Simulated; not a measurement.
# Magnetic state of CrCuO2 from several starts

Does CrCuO2 prefer parallel or opposed moments?

Program: an electronic-structure code. Level of theory: PBE with U = 3.5 eV on Cr d and U = 6 eV on Cu d; plane-wave spin-polarised DFT, collinear, default PAW files, self-consistent single point. Results are calculated unless marked as measured.

In doubt: warnings of the run leave room for a lower electronic state (step 3), so energies may not be the lowest and differences between runs may mislead.

## 1. Set-up

The structure is trigonal, space group R-3m (No. 166). Conventional cell: a = 2.973 Å, b = 2.973 Å, c = 17.100 Å, α = 90.00°, β = 90.00°, γ = 120.00°. Nearest to Cr lie 6 O at 1.99 Å. Nearest to Cu lie 2 O at 1.85 Å. Nearest to O lie 1 Cu at 1.85 Å and 3 Cr at 1.99 Å. Farther neighbours and most contacts between anions are not listed.

## 2. Order 1, typed as ferro ++

The first start has every moment pointing the same way.

input.yaml reads:

```yaml
crystal:
  lattice:
    - [1.4867, 0.8583466452, 5.7]
    - [-1.4867, 0.8583466452, 5.7]
    - [0.0, -1.7166932904, 5.7]
  atoms:
    - { symbol: Cr, position: [0.5, 0.5, 0.5], spin: 3.0 }
    - { symbol: Cu, position: [0.0, 0.0, 0.0], spin: 1.0 }
    - { symbol: O, position: [0.10792, 0.10792, 0.10792] }
    - { symbol: O, position: [0.89208, 0.89208, 0.89208] }
magnetization:
  spin_polarized: true
kpoints:
  mp_grid: { grid: [10, 10, 10] }
hamiltonian:
  xc: pbe
  hubbard:
    sites:
      - { species: Cr, l: d, u_eff: 3.5 }
      - { species: Cu, l: d, u_eff: 6.0 }
scf:
  occupations: { method: fermi_dirac, width: 0.1 }
checkpoint:
  write: ground.run
  compress: false
  write_wavefunctions: false
  write_every: 100000
output:
  write_density: true
  write_potential: true
  elf: true
  volumetric_format: npy
```

The run is started by

```bash
dft run input.yaml --threads 2 --pin off --max-ram 5120MiB --backend cpu --events-out ev --progress --plain --runs-dir out
```

Numbers of over 12 decimals in the logs are rounded to 6 here.

The program printed:

```text
basis.fft_grid_basis auto: the FFT boxes are laid along the combinations [[1, -1, 0], [0, 1, 0], [0, -1, 1]] of the cell's own vectors, 2.973, 5.953 and 2.973 Å long. The dense box has 20×40×20 points. Along the cell's own vectors, as sized, it would have 40×40×40, 4.00 times as many. Of the 12 symmetry operations that the crystal satisfies within crystal.symmetry.tolerance (time reversal apart; of a slab, those that [...]
Cr: projections on atomic orbitals take those of the free atom [Ne] 3s2 3p6 3d5 4s1, of charge +0.00 (hamiltonian.pseudopotentials.projection_atoms); the dataset's partial waves leave at most 7.0e-7 of an orbital's norm unspanned inside its sphere
Cu: projections on atomic orbitals take those of the free atom [Ne] 3s2 3p6 3d10 4s1, of charge +0.00 (hamiltonian.pseudopotentials.projection_atoms); the dataset's partial waves leave at most 2.0e-6 of an orbital's norm unspanned inside its sphere
O: projections on atomic orbitals take those of the free atom [He] 2s2 2p4, of charge +0.00 (hamiltonian.pseudopotentials.projection_atoms); the dataset's partial waves leave at most 1.9e-8 of an orbital's norm unspanned inside its sphere
Engine: dft, x86_64-unknown-linux-gnu
Pseudopotentials: kind: paw
Pseudopotential: Cr, paw, valence charge 14, recommended cutoff 420 eV (normal), Cr.paw
Pseudopotential: Cu, paw, valence charge 19, recommended cutoff 420 eV (normal), Cu.paw
Pseudopotential: O, paw, valence charge 6, recommended cutoff 420 eV (normal), O.paw
Functional definition: PBE
  parameter kappa = 0.804
  parameter beta = 0.066725
  exchange = pbe_x(kappa = kappa, mu = beta*pi^2/3)
  correlation = pbe_c(beta = beta)
Crystal: 4 atoms, lattice volume = 43.643 Å³
Basis set: ecut = 420 eV, 817 PW (Γ), FFT grids on a1−a2, a2, −a2+a3
Bands: 30, of which v1, the nominal top of the filled ones, is band 23 counted from 1 (22 counted from 0)
Symmetry: 12 space group operations
Space group: R-3m (ITA 166), of the structure as read, at distance tolerance 3.5e-5 Å
Magnetic group: BNS 166.97 (UNI 1327), of the structure as read, at distance tolerance 3.5e-5 Å
k-points: 116 of 1000
Non-local potential: Cr, projectors of the file, l = 0: 3, l = 1: 2, l = 2: 3, l = 3: 1
Non-local potential: Cu, projectors of the file, l = 0: 3, l = 1: 2, l = 2: 3, l = 3: 1
Non-local potential: O, projectors of the file, l = 0: 2, l = 1: 2, l = 2: 1
PAW form: soft (Blöchl's): semilocal exchange-correlation on the pseudo side does not see the compensation charge
PAW one-centre angular grid: Cr, 590 points (default); XC on 64 Gauss nodes
PAW one-centre angular grid: Cu, 590 points (default); XC on 64 Gauss nodes
PAW one-centre angular grid: O, 110 points (default); XC on 64 Gauss nodes
Initial density: superposition of atomic densities (chi_scale 0.1, normalization cell, long waves kept (reshape's long-wave potential 0.32 eV rms))
Starting moments: Σ|m| = 4 μB on 2 of 4 sites
Initial wavefunctions: pseudopotential atomic-orbital guess
Functional: x = pbe(κ = 0.804, μ = 0.219515), c = pbe(β = 0.066725)
SCF iter   1: F=—  HF=-11134.130138 eV  |F-HF|=—  |Δ(HF+E_count)|=         —  Δρ=9.63e-2 (↑6.37e-2 ↓9.63e-2)  dr2=1.97e0  dr2_m=2.19e0  M=3.000 μB ∫|m|=3.402 μB  β_m=0.30  ethr=3.10e-3  ⟨swp⟩=4.5  Hψ=23138  notcnv=0
preconditioner: auto → Kerker (q_TF=auto, 2.742 Å⁻¹)  [metal: Δε(μ)=0.096 eV  Ē_g=12.608 eV  σ=0.100 eV  W_gap=0.24  n_scr=16 (ndim 8)  ℏωp=30.3 eV  f_vac=0.000  D(μ)=0.20/eV (n_scr^D=0)]
spin=Collinear: Kerker preconditioning applied to the charge; magnetization (m = ρ↑ − ρ↓) channel mixes plain (no charge-response kernel on spin).
SCF iter   2: F=—  HF=-11134.827468 eV  |F-HF|=—  |Δ(HF+E_count)|=   6.97e-1  Δρ=5.78e-2 (↑5.67e-2 ↓5.78e-2)  dr2=7.37e-1  dr2_m=1.14e0  M=3.000 μB ∫|m|=3.379 μB  β_m=0.30  ethr=3.10e-3  ⟨swp⟩=2.1  Hψ=11919  notcnv=0  defer=229
preconditioner: auto → none  [insulator: Δε(μ)=0.914 eV  Ē_g=12.398 eV  σ=0.100 eV  W_gap=0.96  n_scr=16 (ndim 8)  ℏωp=30.3 eV  f_vac=0.000  D(μ)=0.01/eV (n_scr^D=0)  ε∞_Penn≈7.0]
SCF iter   3: F=—  HF=-11135.234989 eV  |F-HF|=—  |Δ(HF+E_count)|=   4.08e-1  Δρ=4.16e-2 (↑4.16e-2 ↓3.89e-2)  dr2=9.14e-2  dr2_m=5.99e-1  M=3.000 μB ∫|m|=3.387 μB  β_m=0.30  ethr=1.64e-3  ⟨swp⟩=2.4  Hψ=10508  notcnv=0  defer=229
SCF iter   4: F=—  HF=-11135.478177 eV  |F-HF|=—  |Δ(HF+E_count)|=   2.43e-1  Δρ=3.11e-2 (↑3.11e-2 ↓2.66e-2)  dr2=5.22e-2  dr2_m=3.16e-1  M=3.000 μB ∫|m|=3.329 μB  β_m=0.30  ethr=2.03e-4  ⟨swp⟩=2.9  Hψ=15019  notcnv=0  defer=250
SCF iter   5: F=—  HF=-11135.619698 eV  |F-HF|=—  |Δ(HF+E_count)|=   1.42e-1  Δρ=2.23e-2 (↑2.23e-2 ↓1.89e-2)  dr2=4.70e-3  dr2_m=1.68e-1  M=3.000 μB ∫|m|=3.304 μB  β_m=0.30  ethr=1.16e-4  ⟨swp⟩=2.1  Hψ=10836  notcnv=0  defer=250
SCF iter   6: F=—  HF=-11135.695669 eV  |F-HF|=—  |Δ(HF+E_count)|=   7.60e-2  Δρ=1.66e-2 (↑1.66e-2 ↓1.36e-2)  dr2=3.13e-3  dr2_m=9.07e-2  M=3.000 μB ∫|m|=3.279 μB  β_m=0.30  ethr=1.04e-5  ⟨swp⟩=2.0  Hψ=12614  notcnv=0  defer=250
SCF iter   7: F=—  HF=-11135.735125 eV  |F-HF|=—  |Δ(HF+E_count)|=   3.95e-2  Δρ=1.14e-2 (↑1.14e-2 ↓1.08e-2)  dr2=1.77e-4  dr2_m=4.95e-2  M=3.000 μB ∫|m|=3.262 μB  β_m=0.30  ethr=6.96e-6  ⟨swp⟩=2.0  Hψ=11691  notcnv=0  defer=250
Mixer restart at iter 7: flushing history
spin-set hold released at iteration 7 (site moments contracting): the magnetisation degrees of freedom join the quasi-Newton model from the next iteration; the mixer history was flushed
SCF iter   8: F=—  HF=-11135.756315 eV  |F-HF|=—  |Δ(HF+E_count)|=   2.12e-2  Δρ=8.61e-3 (↑8.61e-3 ↓8.03e-3)  dr2=5.54e-4  dr2_m=2.76e-2  M=3.000 μB ∫|m|=3.245 μB  β_m=0.65  ethr=3.92e-7  ⟨swp⟩=2.0  Hψ=11698  notcnv=0  defer=250
SCF iter   9: F=—  HF=-11135.787690 eV  |F-HF|=—  |Δ(HF+E_count)|=   3.14e-2  Δρ=3.68e-3 (↑2.88e-3 ↓3.68e-3)  dr2=1.96e-2  dr2_m=2.79e-4  M=3.000 μB ∫|m|=3.201 μB  β_m=0.48  ethr=3.92e-7  ⟨swp⟩=3.0  Hψ=17248  notcnv=0  defer=250
SCF iter  10: F=—  HF=-11135.783905 eV  |F-HF|=—  |Δ(HF+E_count)|=   3.79e-3  Δρ=1.79e-3 (↑1.79e-3 ↓8.79e-4)  dr2=5.90e-4  dr2_m=6.61e-4  M=3.000 μB ∫|m|=3.193 μB  β_m=0.69  ethr=3.92e-7  ⟨swp⟩=2.6  Hψ=14943  notcnv=0  defer=250
SCF iter  11: F=—  HF=-11135.784461 eV  |F-HF|=—  |Δ(HF+E_count)|=   5.56e-4  Δρ=1.06e-3 (↑1.06e-3 ↓8.20e-4)  dr2=6.78e-4  dr2_m=9.40e-5  M=3.000 μB ∫|m|=3.184 μB  β_m=0.56  ethr=3.92e-7  ⟨swp⟩=2.0  Hψ=12064  notcnv=0  defer=250
SCF iter  12: F=—  HF=-11135.784356 eV  |F-HF|=—  |Δ(HF+E_count)|=   1.05e-4  Δρ=4.66e-4 (↑4.04e-4 ↓4.66e-4)  dr2=1.61e-4  dr2_m=2.16e-5  M=3.000 μB ∫|m|=3.181 μB  β_m=0.47  ethr=3.92e-7  ⟨swp⟩=2.0  Hψ=11959  notcnv=0  defer=250
SCF iter  13: F=—  HF=-11135.784333 eV  |F-HF|=—  |Δ(HF+E_count)|=   2.30e-5  Δρ=1.54e-4 (↑1.54e-4 ↓9.38e-5)  dr2=9.93e-6  dr2_m=3.23e-6  M=3.000 μB ∫|m|=3.179 μB  β_m=0.42  ethr=3.57e-7  ⟨swp⟩=2.0  Hψ=8836  notcnv=0  defer=250
SCF iter  14: F=—  HF=-11135.784332 eV  |F-HF|=—  |Δ(HF+E_count)|=   1.11e-6  Δρ=5.03e-5 (↑5.03e-5 ↓3.67e-5)  dr2=3.43e-7  dr2_m=6.57e-7  M=3.000 μB ∫|m|=3.178 μB  β_m=0.71  ethr=2.21e-8  ⟨swp⟩=2.1  Hψ=9593  notcnv=0  defer=250
SCF iter  15: F=-11135.784333 eV  HF=-11135.784333 eV  |F-HF|=1.97e-9  |Δ(HF+E_count)|=   4.82e-7  Δρ=1.03e-5 (↑1.03e-5 ↓4.44e-6)  dr2=1.74e-8  dr2_m=2.01e-8  M=3.000 μB ∫|m|=3.177 μB  ethr=2.22e-10  ⟨swp⟩=3.8  Hψ=21568  notcnv=0
SCF 1 converged in 15 iterations: F = -11135.784333 eV  dr2 = 1.74e-8
  greatest PAW one-centre occupation: 1.000 electrons in one spin orbital (limit 2), on the Cu atom at site 1 (counted from 0), in its partial waves of l = 0
SCF converged after 15 iterations
Magnetization: 3.0000 μB (24.0000 up, 21.0000 down)
Absolute magnetization: 3.1783 μB (∫|ρ↑−ρ↓|, with the PAW one-centre terms)
Spin contamination: 0.0289 ħ² per cell (⟨S²⟩ above its minimum at these occupations)
Per-site moments (μB) at R_I (Å): [(2.479643, 0.820470), (-0.000798839, 0.761241), (-0.031648, 0.761241), (-0.031648, 0.761241)]
Free energy (F): -11135.784333 eV
Harris-Foulkes:  -11135.784333 eV  (|F-HF|=1.97e-9)
Internal energy: -11135.784330 eV  (E = F + TS)
E sigma→0 (E₀):  -11135.784332 eV
Entropy (-TS):   -0.000002 eV (-0.001 meV/atom)
Fermi energy:    11.923451 eV
--- Per-component energies (eV) ---
  E_band       = -691.076349
  E_kinetic    = 992.152451
  E_local      = -6917.982387  (includes V_loc(G=0)·N_el)
  E_nonlocal   = 578.238237
  E_hartree    = 2972.658648
  E_xc         = -373.959417
  E_vxc        = -478.217264  (∫ρ·V_xc dr)
  E_hubbard    = 2.489145  (on-site DFT+U / exact-exchange correction)
  E_vhub       = -31.893149  (the Hubbard potential's part of the band-sum identity)
  E_paw        = -3183.976078  (= ΣΔE_a)
  E_vpaw       = -778.692246  (= ΣTr[D̂ρ^β])
  E_aug_tail   = 0.005553  (compensation charges beyond the density's cutoff)
  E_ewald      = -5205.410481
  E_smearing   = -0.000002  (= −TS)
  E_closure    = -0.000000  (closes the sum)
  Σ components = -11135.784333   (vs F -11135.784333, Δ=0.00e0)
--- Band table (eV; the first three rows and the last of 232) ---
  k-point 0 ↑: bands = [... 19 lower, 8.9824, 8.9824, 9.1161, 9.1161, 9.5791, 13.7345, 14.7742, 14.7742, ... 3 higher]
  k-point 1 ↑: bands = [... 19 lower, 8.4064, 8.5028, 9.4062, 9.6190, 9.6391, 13.9055, 14.5272, 14.7245, ... 3 higher]
  k-point 2 ↑: bands = [... 19 lower, 8.1742, 8.7096, 9.5436, 9.8036, 9.9665, 13.9438, 14.4197, 14.6239, ... 3 higher]
  k-point 115 ↓: bands = [... 19 lower, 9.8400, 9.8400, 14.7499, 14.7499, 15.0259, 15.4151, 16.2740, 16.2740, ... 3 higher]
Occupation matrices written to <dir>
```

Run time: 13 s. Hardware: 2 threads of Intel Xeon Platinum 8488C (Sapphire Rapids), shared host; peak memory 0.62 GiB.

Site moment by atom:

```tsv
atom	site moment (μB)
Cr1	2.48
Cu2	0.00
O3	-0.03
O4	-0.03
```

The run ends ferromagnetic, with moments up to 2.48 μB; some typed moments fell under 0.15 μB.

Spin density in the ac plane of the conventional cell at fractional y = 0.000, with atoms of Cr and Cu and O within 0.2 Å of it.

Values in e/Å³, 24 rows by 14 columns, each cell a mean:
```
0.0 0.0 0.0 0.0 0.0 0.0 0.0 0.0 0.0 0.0 0.0 0.0 0.0 0.0
0.0 0.0 0.0 0.0 0.0 0.0 0.0 0.0 0.0 0.0 0.0 0.0 0.0 0.0
0.0 0.0 0.0 0.0 0.0 0.0 0.0 0.0 0.0 0.0 0.0 0.0 0.0 0.0
0.0 0.0 0.0 0.0 0.1 0.1 0.2 0.2 0.2 0.1 0.1 0.0 0.0 0.0
0.0 0.0 0.0 0.0 0.1 0.1 0.1 0.1 0.1 0.1 0.1 0.0 0.0 0.0
0.0 0.0 0.0 0.0 0.0 0.0 0.0 0.0 0.0 0.0 0.0 0.0 0.0 0.0
0.0 0.0 0.0 0.0 0.0 0.0 0.0 0.0 0.0 0.0 0.0 0.0 0.0 0.0
0.0 0.0 0.0 0.0 0.0 0.0 0.0 0.0 0.0 0.0 0.0 0.0 0.0 0.0
0.0 0.0 0.0 0.0 0.0 0.0 0.0 0.0 0.0 0.0 0.0 0.0 0.0 0.0
0.0 0.0 0.0 0.0 0.0 0.0 0.0 0.0 0.0 0.0 0.0 0.0 0.0 0.0
0.3 0.2 0.1 0.1 0.0 0.0 0.0 0.0 0.0 0.0 0.0 0.1 0.2 0.3
3.1 2.3 1.2 0.5 0.2 0.1 0.0 0.0 0.0 0.1 0.2 0.6 1.4 2.5
2.2 1.6 0.8 0.3 0.1 0.0 0.0 0.0 0.0 0.1 0.2 0.4 0.9 1.8
0.1 0.1 0.1 0.0 0.0 0.0 0.0 0.0 0.0 0.0 0.0 0.0 0.1 0.1
0.0 0.0 0.0 0.0 0.0 0.0 0.0 0.0 0.0 0.0 0.0 0.0 0.0 0.0
0.0 0.0 0.0 0.0 0.0 0.0 0.0 0.0 0.0 0.0 0.0 0.0 0.0 0.0
0.0 0.0 0.0 0.0 0.0 0.0 0.0 0.0 0.0 0.0 0.0 0.0 0.0 0.0
0.0 0.0 0.0 0.0 0.0 0.0 0.0 0.0 0.0 0.0 0.0 0.0 0.0 0.0
0.0 0.0 0.0 0.0 0.0 0.0 0.0 0.0 0.0 0.0 0.0 0.0 0.0 0.0
0.0 0.0 0.0 0.0 0.1 0.1 0.1 0.1 0.1 0.1 0.1 0.0 0.0 0.0
0.0 0.0 0.0 0.0 0.0 0.1 0.2 0.2 0.2 0.1 0.0 0.0 0.0 0.0
0.0 0.0 0.0 0.0 0.0 0.0 0.0 0.0 0.0 0.0 0.0 0.0 0.0 0.0
0.0 0.0 0.0 0.0 0.0 0.0 0.0 0.0 0.0 0.0 0.0 0.0 0.0 0.0
0.0 0.0 0.0 0.0 0.0 0.0 0.0 0.0 0.0 0.0 0.0 0.0 0.0 0.0
```
Columns run along a (3.0 Å), rows up along c (17.1 Å), edges of the conventional cell, whose origin can differ from the input's. Atoms in or near the plane, at fractional coordinates: Cr at (0.00, 0.50), Cu at (0.00, 0.00), O at (0.00, 0.11), O at (0.00, 0.89).

Valence density in the ac plane of the conventional cell at fractional y = 0.000, with atoms of Cr and Cu and O within 0.2 Å of it. It is the smooth field of the valence electrons, not physical close to the nuclei.

Values in e/Å³, 24 rows by 14 columns, each cell a mean:
```
20 13  5  1  0  0  0  0  0  0  1  2  6 15
 2  2  1  1  0  0  0  0  0  0  0  1  1  2
 7  5  3  1  1  0  0  0  0  0  1  2  4  6
 2  1  1  1  0  0  0  1  0  0  0  1  1  1
 0  0  0  0  0  0  1  1  1  0  0  0  0  0
 0  0  0  0  0  0  1  1  0  0  0  0  0  0
 0  0  0  0  0  0  0  0  0  0  0  0  0  0
 0  0  0  0  0  0  0  1  0  0  0  0  0  0
 0  0  0  0  0  0  0  0  0  0  0  0  0  0
 0  0  0  0  0  0  0  0  0  0  0  0  0  0
 1  1  0  0  0  0  0  1  0  0  0  0  0  1
14 11  6  2  1  0  0  0  0  0  1  3  7 12
10  7  4  1  0  0  0  0  0  0  1  2  4  8
 0  0  0  0  0  0  0  0  0  0  0  0  0  0
 0  0  0  0  0  0  0  0  0  0  0  0  0  0
 0  0  0  0  0  0  0  1  0  0  0  0  0  0
 0  0  0  0  0  0  0  0  0  0  0  0  0  0
 0  0  0  0  0  0  0  0  0  0  0  0  0  0
 0  0  0  0  0  0  1  1  1  0  0  0  0  0
 0  0  0  0  0  0  1  1  1  0  0  0  0  0
 3  2  1  1  0  0  0  0  0  0  0  1  2  2
 6  5  3  1  0  0  0  0  0  0  1  2  3  5
 2  1  1  0  0  0  0  0  0  0  0  0  1  1
35 22  8  2  1  0  0  0  0  0  1  3 10 25
```
Columns run along a (3.0 Å), rows up along c (17.1 Å), edges of the conventional cell, whose origin can differ from the input's. Atoms in or near the plane, at fractional coordinates: Cr at (0.00, 0.50), Cu at (0.00, 0.00), O at (0.00, 0.11), O at (0.00, 0.89).

ELF in the ac plane of the conventional cell at fractional y = 0.000, with atoms of Cr and Cu and O within 0.2 Å of it. It is the smooth field of the valence electrons, not physical close to the nuclei.

Values, 24 rows by 14 columns, each cell a mean:
```
0.46 0.39 0.28 0.20 0.16 0.14 0.11 0.10 0.11 0.14 0.17 0.21 0.29 0.41
0.54 0.53 0.51 0.43 0.30 0.17 0.08 0.05 0.09 0.19 0.34 0.45 0.51 0.53
0.50 0.63 0.76 0.76 0.56 0.29 0.12 0.09 0.15 0.34 0.63 0.78 0.74 0.60
0.59 0.58 0.52 0.38 0.21 0.15 0.18 0.21 0.18 0.16 0.25 0.42 0.54 0.59
0.09 0.09 0.10 0.13 0.18 0.22 0.26 0.27 0.25 0.21 0.15 0.11 0.09 0.09
0.02 0.04 0.08 0.18 0.34 0.47 0.56 0.59 0.54 0.44 0.28 0.14 0.06 0.03
0.04 0.04 0.06 0.10 0.14 0.19 0.22 0.23 0.22 0.18 0.13 0.08 0.05 0.04
0.09 0.10 0.12 0.14 0.16 0.17 0.18 0.18 0.17 0.17 0.15 0.13 0.11 0.10
0.09 0.09 0.11 0.13 0.14 0.15 0.16 0.16 0.16 0.15 0.14 0.12 0.10 0.09
0.05 0.06 0.07 0.12 0.19 0.25 0.30 0.31 0.29 0.24 0.16 0.10 0.07 0.06
0.28 0.23 0.17 0.18 0.31 0.47 0.57 0.61 0.56 0.44 0.26 0.15 0.17 0.24
0.85 0.79 0.64 0.39 0.19 0.18 0.23 0.25 0.21 0.17 0.23 0.46 0.67 0.81
0.76 0.68 0.52 0.30 0.19 0.24 0.33 0.36 0.31 0.22 0.20 0.35 0.55 0.70
0.17 0.14 0.12 0.16 0.31 0.47 0.57 0.59 0.55 0.45 0.29 0.16 0.12 0.15
0.05 0.06 0.07 0.10 0.14 0.19 0.22 0.23 0.21 0.18 0.14 0.09 0.07 0.06
0.10 0.10 0.12 0.14 0.15 0.17 0.18 0.18 0.17 0.16 0.15 0.13 0.12 0.10
0.08 0.09 0.10 0.13 0.14 0.15 0.16 0.16 0.16 0.15 0.14 0.12 0.10 0.09
0.03 0.03 0.05 0.10 0.18 0.25 0.30 0.32 0.30 0.24 0.16 0.09 0.05 0.03
0.03 0.04 0.07 0.17 0.32 0.45 0.54 0.57 0.53 0.44 0.30 0.16 0.07 0.04
0.17 0.15 0.12 0.11 0.13 0.17 0.21 0.22 0.20 0.16 0.13 0.12 0.13 0.16
0.65 0.67 0.66 0.52 0.30 0.17 0.17 0.18 0.16 0.18 0.36 0.57 0.66 0.66
0.53 0.64 0.76 0.75 0.56 0.30 0.12 0.07 0.14 0.34 0.62 0.77 0.75 0.61
0.42 0.41 0.37 0.31 0.22 0.14 0.07 0.06 0.08 0.15 0.24 0.32 0.38 0.41
0.63 0.52 0.34 0.22 0.18 0.15 0.12 0.11 0.13 0.16 0.19 0.24 0.38 0.55
```
Columns run along a (3.0 Å), rows up along c (17.1 Å), edges of the conventional cell, whose origin can differ from the input's. Atoms in or near the plane, at fractional coordinates: Cr at (0.00, 0.50), Cu at (0.00, 0.00), O at (0.00, 0.11), O at (0.00, 0.89).

## 3. Run 2 (antiferro q=(0,0,1/2) +−+−)

Wavevectors q are in fractions of the reciprocal vectors of the first cell as typed.

Now an order with opposed moments, at the same cutoff and smearing.

This order needs a doubled cell of 8 atoms.

input.yaml, the sections that differ from step 2:

```yaml
crystal:
  lattice:
    - [1.4867, 0.8583466452, 5.7]
    - [-1.4867, 0.8583466452, 5.7]
    - [0.0, -3.4333865808, 11.4]
  atoms:
    - { symbol: Cr, position: [0.5, 0.5, 0.25], spin: 3.0 }
    - { symbol: Cr, position: [0.5, 0.5, 0.75], spin: -3.0 }
    - { symbol: Cu, position: [0.0, 0.0, 0.0], spin: 1.0 }
    - { symbol: Cu, position: [0.0, 0.0, 0.5], spin: -1.0 }
    - { symbol: O, position: [0.10792, 0.10792, 0.05396] }
    - { symbol: O, position: [0.10792, 0.10792, 0.55396] }
    - { symbol: O, position: [0.89208, 0.89208, 0.44604] }
    - { symbol: O, position: [0.89208, 0.89208, 0.94604] }
kpoints:
  mp_grid: { grid: [10, 10, 5] }
# magnetization, hamiltonian, scf, checkpoint: as in step 2
# output: removed
```

The program printed:

```text
[...]
Crystal: 8 atoms, lattice volume = 87.286 Å³
Basis set: ecut = 420 eV, 1683 PW (Γ), FFT grids on a1−a2, a2, −a1−a2+a3
Bands: 59, of which v1, the nominal top of the filled ones, is band 45 counted from 1 (44 counted from 0)
Symmetry: 2 space group operations
[...]
k-points: 141 of 500 (time reversal used)
[...]
Starting moments: Σ|m| = 8 μB on 4 of 8 sites
Starting magnetic order: antiferromagnet; a translation exchanges its spin sublattices: spin-degenerate at every k-point
[...]
SCF iter   1: F=—  HF=-22268.240583 eV  |F-HF|=—  |Δ(HF+E_count)|=         —  Δρ=8.11e-2 (↑8.11e-2 ↓8.11e-2)  dr2=4.06e0  dr2_m=4.29e0  M=0.000 μB ∫|m|=6.685 μB  β_m=0.30  ethr=3.10e-3  ⟨swp⟩=5.3  Hψ=25735  notcnv=0  defer=147
[...]
spin=Collinear: Resta preconditioning applied to the charge; magnetization (m = ρ↑ − ρ↓) channel mixes plain (no charge-response kernel on spin).
SCF iter   2: F=—  HF=-22269.573789 eV  |F-HF|=—  |Δ(HF+E_count)|=    1.33e0  Δρ=5.55e-2 (↑5.55e-2 ↓5.55e-2)  dr2=1.09e0  dr2_m=2.15e0  M=0.000 μB ∫|m|=6.722 μB  β_m=0.30  ethr=3.10e-3  ⟨swp⟩=2.0  Hψ=13767  notcnv=0  defer=509
[...]
SCF iter  17: F=-22271.568764 eV  HF=-22271.568764 eV  |F-HF|=7.20e-9  |Δ(HF+E_count)|=   1.75e-8  Δρ=2.21e-6 (↑2.21e-6 ↓2.21e-6)  dr2=1.21e-8  dr2_m=5.94e-10  M=0.000 μB ∫|m|=6.247 μB  ethr=1.11e-10  ⟨swp⟩=1.0  Hψ=19761  notcnv=0
SCF 1 converged in 17 iterations: F = -22271.568764 eV  dr2 = 1.21e-8
[...]
WARN: an SCF from ferrimagnetic starting moments (-3.00, -3.00, 1.00, -1.00, 0.00, 0.00, 0.00, 0.00 Bohr magnetons, atom by atom) was not made, by what the run has read of turns of its moments that order reads lower: the deck asks for what bars it, or types moments that do (magnetization.spin_polarized, in the input reference, names some of the keys), or the run goes by scf.lower_state_search: light, the default, which as a rule tries one only behind a close that has lost an order of both signs, or on which an open d or half-filled 4f shell of a PAW file has lost a moment that was set nearer to Hund's than to what is left; [rest of the remark cut]
SCF converged after 17 iterations
Magnetization: 0.0000 μB (45.0000 up, 45.0000 down)
Absolute magnetization: 6.2642 μB (∫|ρ↑−ρ↓|, with the PAW one-centre terms)
[...]
Per-site moments (μB) at R_I (Å): [(2.448914, 0.820470), (-2.448914, 0.820470), (2.5872050472221083e-6, 0.761241), (-2.587205047221218e-6, 0.761241), (-0.010540, 0.761241), (0.010540, 0.761241), (-0.010543, 0.761241), (0.010543, 0.761241)]
Free energy (F): -22271.568764 eV
[...]
Internal energy: -22271.568762 eV  (E = F + TS)
E sigma→0 (E₀):  -22271.568763 eV
Entropy (-TS):   -0.000002 eV (-0.000 meV/atom)
Fermi energy:    11.947634 eV
[...]
Occupation matrices written to <dir>
```

Elapsed: 44 s, on 2 threads; peak memory 1.3 GiB.

Site moment by atom:

```tsv
atom	site moment (μB)
Cr1	2.45
Cr2	-2.45
Cu3	0.00
Cu4	0.00
O5	-0.01
O6	0.01
O7	-0.01
O8	0.01
```

The run ends antiferromagnetic, with moments up to 2.45 μB; some typed moments fell under 0.15 μB.

[end of part 1 of 2]

[Logs and program files are shortened in this print: banners, set-up blocks, solver, clock and traceback lines can be left out without a mark of their own.]

[Logs are printed without paths, hosts, clocks, repeated set-up lines and the standing remarks that a program may print on its own settings, such as how far it seeks lower states.]

[Hosts, paths, dates, database ids (printed as entryN), source tags and the programs' standing remarks are cut or masked in the printed files.]

[Where a cell is said to come from a database of computed structures, the database is the Materials Project.]
